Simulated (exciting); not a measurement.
# Electron–core-hole interaction in the La L₃ spectrum of LaF3

Wanted: the near-edge spectrum and the bound core excitons at the La L₃ edge of LaF3.

Program: exciting sodium. Level of theory: X-ray absorption, core-level Bethe-Salpeter equation, exchange and statically screened direct term, Tamm-Dancoff, all-electron LAPW+lo LDA. Results are calculated unless marked as measured.

**1. Starting point**

It takes space group Fm-3m (No. 225, cubic). Conventional cell: a = 5.863 Å, b = 5.863 Å, c = 5.863 Å, α = 90.00°, β = 90.00°, γ = 90.00°. Nearest to La lie 14 F at 2.54 to 2.93 Å. Nearest to F lie 4 La at 2.54 Å and 4 F at 2.54 Å. Nearest to F lie 8 F at 2.54 Å and 6 La at 2.93 Å. Farther neighbours and most contacts between anions are not listed.

Coordinates:

```
La F
1.0
     0.00000    2.93164    2.93164
     2.93164    0.00000    2.93164
     2.93164    2.93164    0.00000
La F
1 3
Cartesian
  0.0000 0.0000 0.0000
  4.3975 4.3975 4.3975
  1.4658 1.4658 1.4658
  2.9316 2.9316 2.9316
```

Differences between curves are given as r.m.s. difference over r.m.s. height.

**2. The self-consistent potential**

The species files are the program's own, with muffin-tin radii set in the input.

input.xml reads:

```
<input>
  <title>LaF3</title>
  <structure speciespath="." autormt="false" epslat="1.0e-5">
    <crystal>
      <basevect>0.0000000000 5.5399929155 5.5399929155</basevect>
      <basevect>5.5399929155 0.0000000000 5.5399929155</basevect>
      <basevect>5.5399929155 5.5399929155 0.0000000000</basevect>
    </crystal>
    <species speciesfile="La.xml" rmt="2.464">
      <atom coord="0.0000000000 0.0000000000 0.0000000000"/>
    </species>
    <species speciesfile="F.xml" rmt="2.190">
      <atom coord="0.7500000000 0.7500000000 0.7500000000"/>
      <atom coord="0.2500000000 0.2500000000 0.2500000000"/>
      <atom coord="0.5000000000 0.5000000000 0.5000000000"/>
    </species>
  </structure>
  <groundstate do="fromscratch" xctype="LDA_PW" ngridk="4 4 4" rgkmax="7" gmaxvr="14" nempty="8" swidth="0.001" maxscl="100" epsengy="1e-5"/>
</input>
```

The run is started by

```
> OMP_NUM_THREADS=1 mpirun -n 2 exciting
```

Output:

```text
EXCITING SODIUM started
********************************************************************************
* Ground-state run starting from atomic densities                              *
********************************************************************************
+ Starting initialization                                                      +
 Lattice vectors (cartesian) :
      0.0000000000      5.5399929155      5.5399929155
      5.5399929155      0.0000000000      5.5399929155
      5.5399929155      5.5399929155      0.0000000000
 Reciprocal lattice vectors (cartesian) :
     -0.5670752114      0.5670752114      0.5670752114
      0.5670752114     -0.5670752114      0.5670752114
      0.5670752114      0.5670752114     -0.5670752114
 Unit cell volume                           :     340.0616233938
 Brillouin zone volume                      :       0.7294272461
 Species :    1 (La)
     parameters loaded from                 :    La.xml
     name                                   :    lanthanum
     nuclear charge                         :     -57.00000000
     electronic charge                      :      57.00000000
     atomic mass                            :  253209.23640000
     muffin-tin radius                      :       2.46400000
     # of radial points in muffin-tin       :     600
     atomic positions (lattice) :
       1 :   0.00000000  0.00000000  0.00000000
 Species :    2 (F)
     parameters loaded from                 :    F.xml
     name                                   :    fluorine
     nuclear charge                         :      -9.00000000
     electronic charge                      :       9.00000000
     atomic mass                            :   34631.97043000
     muffin-tin radius                      :       2.19000000
     # of radial points in muffin-tin       :     250
     atomic positions (lattice) :
       1 :   0.75000000  0.75000000  0.75000000
       2 :   0.25000000  0.25000000  0.25000000
       3 :   0.50000000  0.50000000  0.50000000
 Total number of atoms per unit cell        :       4
 Spin treatment                             :    spin-unpolarised
 Number of Bravais lattice symmetries       :      48
 Number of crystal symmetries               :      48
 k-point grid                               :       4    4    4
 Total number of k-points                   :       8
 k-point set is reduced with crystal symmetries
 R^MT_min * |G+k|_max (rgkmax)              :       7.00000000
 Species with R^MT_min                      :       2 (F)
 Maximum |G+k| for APW functions            :       3.19634703
 Maximum |G| for potential and density      :      14.00000000
 G-vector grid sizes                        :      36    36    36
 Total number of G-vectors                  :   15665
 Maximum angular momentum used for
     APW functions                          :       8
     computing H and O matrix elements      :       8
     potential and density                  :       8
     inner part of muffin-tin               :       2
 Total nuclear charge                       :     -84.00000000
 Total electronic charge                    :      84.00000000
 Total core charge                          :      52.00000000
 Total valence charge                       :      32.00000000
 Number of empty states                     :       8
 Total number of valence states             :      25
 Maximum Hamiltonian size                   :     228
 Maximum number of plane-waves              :     200
 Total number of local-orbitals             :      28
 Exchange-correlation type                  :       3
     Perdew-Wang, Phys. Rev. B 45, 13244 (1992)
 Smearing scheme                            :    Gaussian
 Smearing width                             :       0.00100000
 Using multisecant Broyden potential mixing
+ Ending initialization                                                        +
********************************************************************************
* Groundstate module started                                                   *
********************************************************************************
 Output level for this task is set to normal
+ Self-consistent loop started                                                 +
 Density and potential initialised from atomic data
+ SCF iteration number :    1                                                  +
 Total energy                               :     -8787.87253092
 _______________________________________________________________
 Fermi energy                               :         0.18947684
 Kinetic energy                             :      9385.99933583
 Coulomb energy                             :    -17946.12146929
 Exchange energy                            :      -220.24336159
 Correlation energy                         :        -7.50703586
 DOS at Fermi energy (states/Ha/cell)       :         0.00000000
 Electron charges :
     core                                   :        52.00000000
     core leakage                           :         0.00136155
     valence                                :        32.00000000
     interstitial                           :         2.21166296
     charge in muffin-tin spheres :
                  atom     1    La          :        53.35572470
                  atom     2     F          :         9.49466944
                  atom     3     F          :         9.49466944
                  atom     4     F          :         9.44327346
     total charge in muffin-tins            :        81.78833704
     total charge                           :        84.00000000
 Estimated fundamental gap                  :         0.30823979
        valence-band maximum at    1      0.0000  0.0000  0.0000
     conduction-band minimum at    7      0.5000  0.5000  0.0000
[... further iterations ...]
| Convergence targets achieved. Performing final SCF iteration                 +
 Total energy                               :     -8789.68902017
 _______________________________________________________________
 Fermi energy                               :         0.20770623
 Kinetic energy                             :      9381.71622034
 Coulomb energy                             :    -17944.15825036
 Exchange energy                            :      -219.75901741
 Correlation energy                         :        -7.48797274
 DOS at Fermi energy (states/Ha/cell)       :         0.00000000
 Electron charges :
     core                                   :        52.00000000
     core leakage                           :         0.00133962
     valence                                :        32.00000000
     interstitial                           :         2.49372762
     charge in muffin-tin spheres :
                  atom     1    La          :        53.58920655
                  atom     2     F          :         9.33186225
                  atom     3     F          :         9.33186225
                  atom     4     F          :         9.25334132
     total charge in muffin-tins            :        81.50627238
     total charge                           :        84.00000000
 Estimated fundamental gap                  :         0.18604250
        valence-band maximum at    7      0.5000  0.5000  0.0000
     conduction-band minimum at    7      0.5000  0.5000  0.0000
+ Self-consistent loop stopped                                                 +
 STATE.OUT is written
********************************************************************************
* Groundstate module stopped                                                   *
********************************************************************************
 Total time spent (seconds)                 :        25.81
- CAUTION! Warnings have been written in file WARNING.OUT !                    -
| EXCITING SODIUM stopped                                                      =
```

It took 27 s on 2 MPI ranks of Arm Neoverse V1, shared host.

The warnings file holds hints only, no warning.

The mesh shows a gap of 5.06 eV. Core levels (Dirac, from the valence top):

```tsv
atom	level	energy (eV)
La	2p3/2	-5386.1
La	3s1/2	-1306.5
La	3p1/2	-1159.7
La	3p3/2	-1079.3
La	3d3/2	-821.1
La	3d5/2	-803.9
La	4s1/2	-255.7
La	4p1/2	-201.7
La	4p3/2	-184.4
La	4d3/2	-95.7
La	4d5/2	-92.7
```

**3. A richer basis for the empty states**

Each species file gets more local orbitals, built from u and its energy derivative at 0.15 Ha and u at 0.9 Ha.

input.xml is that of step 2.

SPECIES.xml, added lines reads:

```
<lo l="L">  <!-- L = 0, 1, 2, and 3 from Cs on -->
  <wf matchingOrder="0" trialEnergy="0.1500" searchE="false"/>
  <wf matchingOrder="1" trialEnergy="0.1500" searchE="false"/>
  <wf matchingOrder="0" trialEnergy="0.9000" searchE="false"/>
</lo>
```

The run is started by

```
> OMP_NUM_THREADS=1 mpirun -n 2 exciting
```

Output:

```text
EXCITING SODIUM started
********************************************************************************
* Ground-state run starting from atomic densities                              *
********************************************************************************
+ Starting initialization                                                      +
[... lattice and species ...]
 Spin treatment                             :    spin-unpolarised
 Number of Bravais lattice symmetries       :      48
[...]
+ Self-consistent loop stopped                                                 +
 STATE.OUT is written
********************************************************************************
* Groundstate module stopped                                                   *
********************************************************************************
 Total time spent (seconds)                 :        26.83
- CAUTION! Warnings have been written in file WARNING.OUT !                    -
| EXCITING SODIUM stopped                                                      =
[key lines of the parts left out:]
Total energy                               :     -8789.69209589
Fermi energy                               :         0.20764992
```

The job ended after 28 s (2 MPI ranks).

Against the first ground state the total energy moves by -21 meV an atom and the gap by -0.05 eV.

[end of part 1 of 2]

[Banner, clock and machine lines of the logs are left out without a mark of their own.]

[Logs are printed without paths, hosts, clocks, repeated set-up lines and the standing remarks that a program may print on its own settings, such as how far it seeks lower states.]

[Hosts, paths, dates, database ids (printed as entryN), source tags and the programs' standing remarks are cut or masked in the printed files.]
